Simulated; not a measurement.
# Cost against accuracy in the optics of Ta2CS2 (model structure), part 2 of 2

Settings are changed, step by step, from a base run on Ta2CS2 (model structure). The cell was made here by substitution or stacking, whether or not such a phase is known.

DFT, PBE, plane-wave PAW, default files, scalar-relativistic, independent-particle optical response without local fields.

So far. Step 4 (Line width, 0.2 eV): The strongest peak goes from 7.82 to 7.87 eV, at about the same cost. Step 5 (Functional PBEsol): The strongest peak goes from 7.82 to 7.80 eV, at about the same cost.

## Step 7: Uniaxial strain, x +2.0 %

Deforming the cell changes overlaps and with them gaps and oscillator strengths.

input.yaml

```yaml
crystal:
  lattice:
    - [3.35375784, -2.8e-09, 0.0]
    - [1.6768789225, 2.8474896923, 0.0]
    - [0.0, 0.0, 20.62]
  atoms:
    - { symbol: Ta, position: [0.3333333333, 0.3333333333, 0.4426178316] }
    - { symbol: Ta, position: [0.6666666667, 0.6666666667, 0.5573821684] }
    - { symbol: S, position: [0.3333333333, 0.3333333333, 0.6361658666] }
    - { symbol: S, position: [0.6666666667, 0.6666666667, 0.3638341334] }
    - { symbol: C, position: [0.0, 0.0, 0.5] }
kpoints:
  mp_grid: { grid: [12, 12, 1] }
scf:
  occupations: { method: fermi_dirac, width: 0.05 }
hamiltonian:
  xc: pbe
  pseudopotentials: { kind: paw }
output:
  optics:
    e_range: [0, 20]
    de: 0.05
    sigma: 0.05
    drude_damping: 0.05
    nscf_kmesh: { grid: [18, 18, 1] }
    bands: { spectra_wanted_up_to: 20 }
```

Launch:

```console
> dft run input.yaml --threads 4 --pin off --max-ram 8192MiB --backend cpu --events-out ev --progress --plain --runs-dir out
```

Numbers of over 12 decimals in the logs are rounded to 6 here.

The program printed:

```text
[...]
Crystal: 5 atoms, lattice volume = 196.917 Å³
Basis set: ecut = 420 eV, 3921 PW (Γ)
Bands: 26, of which v1, the nominal top of the filled ones, is band 21 counted from 1 (20 counted from 0)
[...]
k-points: 43 of 144
[...]
SCF 1 converged in 9 iterations: F = -21924.258518 eV  dr2 = 1.85e-12
[...]
SCF converged after 9 iterations
Free energy (F): -21924.258518 eV
[...]
Fermi energy:    2.014767 eV
[...]
(head of the table of spectra)
# intraband_term = drude
# n_periodic_directions = 2
[...]
# eps1_interband_at_0_completed(xx yy zz) = 44.569298 46.634856 6.144128
# k_sum = mesh_cells
# eps2_relative_error = 0.0024
# drude_weight_relative_error = 0.0015
# eps1_interband_at_0_relative_error = 0.0248
# f_sum_interband_n_eff(xx yy zz) = 35.543422 35.631563 36.886877
# f_sum_interband_n_eff_momentum_only(xx yy zz) = 34.219097 34.322056 35.559157
# fermi_ev = 1.982595
# fermi_mp_grid = 18 18 1
# fermi_mp_shift = 0 0 0
# occupation_method = fermi_dirac
# smearing_width_ev = 5e-2
# drude_damping_ev = 5e-2
[...]
# drude_plasma_energy_ev(xx yy zz) = 3.047480 2.947395 0.000000
# f_sum_intraband_n_eff(xx yy zz) = 1.326324 1.240637 0.000000
# f_sum_n_eff(xx yy zz) = 36.869746 36.872200 36.886877 of n_electrons = 42.000000
```

Elapsed: 35 s, on 4 threads of AMD EPYC 9R45, shared host; peak memory 2.2 GiB.

This step gave:

- strongest absorbance peak: 4.492 eV
- peak absorbance: 29.26 %
- bands summed: 100
- spectra valid up to: 27.55 eV
- program's estimate of the k-sum error in Im epsilon: 0.24 %
- electrons in the f-sum: 36.87

The atoms keep their fractional positions in the strained cell; they aren't relaxed.

The strongest peak, at 7.82 eV before, now lies at 4.49 eV, at 1.9 times the base run's time.

## Step 8: Coarser mesh, 12×12×1

A change of the response mesh tests the sum over the zone.

input.yaml, as its differences from that of step 7:

```diff
@@ -2,4 +2,4 @@
   lattice:
-    - [3.35375784, -2.8e-09, 0.0]
-    - [1.6768789225, 2.8474896923, 0.0]
+    - [3.2879978824, -2.8e-09, 0.0]
+    - [1.6439989436, 2.8474896923, 0.0]
     - [0.0, 0.0, 20.62]
@@ -24,3 +24,3 @@
     drude_damping: 0.05
-    nscf_kmesh: { grid: [18, 18, 1] }
+    nscf_kmesh: { grid: [12, 12, 1] }
     bands: { spectra_wanted_up_to: 20 }
```

The program printed:

```text
[...]
Crystal: 5 atoms, lattice volume = 193.056 Å³
Basis set: ecut = 420 eV, 3837 PW (Γ)
Bands: 26, of which v1, the nominal top of the filled ones, is band 21 counted from 1 (20 counted from 0)
[...]
k-points: 19 of 144
[...]
SCF 1 converged in 9 iterations: F = -21924.290390 eV  dr2 = 4.50e-12
[...]
SCF converged after 9 iterations
Free energy (F): -21924.290390 eV
[...]
Fermi energy:    2.185852 eV
[...]
(head of the table of spectra)
# intraband_term = drude
# n_periodic_directions = 2
[...]
# eps1_interband_at_0_completed(xx yy zz) = 44.487443 44.487443 6.204636
# k_sum = mesh_cells
# eps2_relative_error = 0.0021
# drude_weight_relative_error = 0.0013
# eps1_interband_at_0_relative_error = 0.0083
# f_sum_interband_n_eff(xx yy zz) = 35.593354 35.593354 36.915283
# f_sum_interband_n_eff_momentum_only(xx yy zz) = 34.274105 34.274105 35.569214
# fermi_ev = 2.154645
# fermi_mp_grid = 12 12 1
# fermi_mp_shift = 0 0 0
# occupation_method = fermi_dirac
# smearing_width_ev = 5e-2
# drude_damping_ev = 5e-2
[...]
# drude_plasma_energy_ev(xx yy zz) = 3.038808 3.038808 0.000000
# f_sum_intraband_n_eff(xx yy zz) = 1.292928 1.292928 0.000000
# f_sum_n_eff(xx yy zz) = 36.886282 36.886282 36.915283 of n_electrons = 42.000000
```

Wall time 14 s (4 threads); peak memory 1.5 GiB.

Read-outs, printed or worked out from the files:

```
strongest absorbance peak                           : 7.823 eV
peak absorbance                                     : 26.98 %
bands summed                                        : 99
spectra valid up to                                 : 27.66 eV
program's estimate of the k-sum error in Im epsilon : 0.21 %
electrons in the f-sum                              : 36.89
```

The absorbance of the free sheet has structure finer than the step of the table below, so its rows give means over 0.5 eV, whole bins alone (the curve runs from 0.3 to 20 eV). Peaks (eV: height): base run 4.30: 25.2, 4.70: 24.4, 6.55: 23.1, 7.80: 26.7, 8.15: 25.2, 9.70: 20.3, 10.45: 18.4; coarser mesh, 12×12×1 4.30: 25.2, 4.70: 24.4, 6.55: 23.1, 7.80: 26.7, 8.15: 25.2, 9.70: 20.3, 10.45: 18.4.

The runs together. The absorbance of the free sheet by photon energy; means over each step:

```csv
photon energy (eV),base run (%),"coarser mesh, 12×12×1 (%)"
1.0,4.14,4.14
1.5,1.98,1.98
2.0,2.91,2.91
2.5,5.57,5.57
3.0,9.55,9.55
3.5,8.46,8.46
4.0,14.4,14.4
4.5,23.3,23.3
5.0,20.4,20.4
5.5,18.5,18.5
6.0,16.9,16.9
6.5,18.0,18.0
7.0,13.9,13.9
7.5,18.6,18.6
8.0,23.6,23.6
8.5,20.5,20.5
9.0,14.8,14.8
9.5,16.8,16.8
10.0,16.4,16.4
10.5,17.2,17.2
11.0,15.8,15.8
11.5,12.2,12.2
12.0,12.7,12.7
12.5,12.6,12.6
13.0,11.3,11.3
13.5,10.5,10.5
14.0,11.4,11.4
14.5,10.9,10.9
15.0,9.72,9.72
15.5,8.81,8.81
16.0,7.29,7.29
16.5,5.55,5.55
17.0,4.44,4.44
17.5,4.47,4.47
18.0,4.65,4.65
18.5,4.42,4.42
19.0,3.94,3.94
19.5,3.40,3.40
```

The strongest peak stays at 7.82 eV, in 75 % of the base run's time.

## Step 9: Cost and result

Missteps, static runs and runs along another axis are left out of this table.

Times are for 4 threads of AMD EPYC 9R45, shared host. Results by setting:

```csv
no.,run,strongest absorbance peak (eV),time,memory (GiB)
1,spectrum,7.822,19 s,1.5
2,"line width, 0.2 eV",7.873,17 s,1.5
3,functional PBEsol,7.805,19 s,1.5
4,"uniaxial strain, x +2.0 %",4.492,35 s,2.2
5,"coarser mesh, 12×12×1",7.823,14 s,1.5
```

## Step 10: What came out

| Quantity | Value |
| --- | --- |
| strongest absorbance peak | 7.82 eV |
| peak absorbance | 27.0 % |

What this shows: In the base run the highest peak of the absorbance, the carriers’ rise at the lowest energies apart, is 27.0 % of normally incident light, at 7.82 eV (E ∥ x, up to 20 eV). The carriers' damping of 0.05 eV is typed, not computed; it shapes the response at the lowest energies. The run has no spin polarisation; magnetic order or correlation, untested here, could change the spectrum. Spin-orbit coupling is left out although heavy atoms are present. In the base run the cell is 20.6 Å high, and the in-plane polarisability is (ε − 1) times that height over 4π; a run in another cell uses its own height. The Fermi-Dirac width of 0.05 eV acts as an electron temperature of 580 K in the carriers' term.

[Logs are printed without paths, hosts, clocks, repeated set-up lines and the standing remarks that a program may print on its own settings, such as how far it seeks lower states.]

[Hosts, paths, dates, database ids (printed as entryN), source tags and the programs' standing remarks are cut or masked in the printed files.]
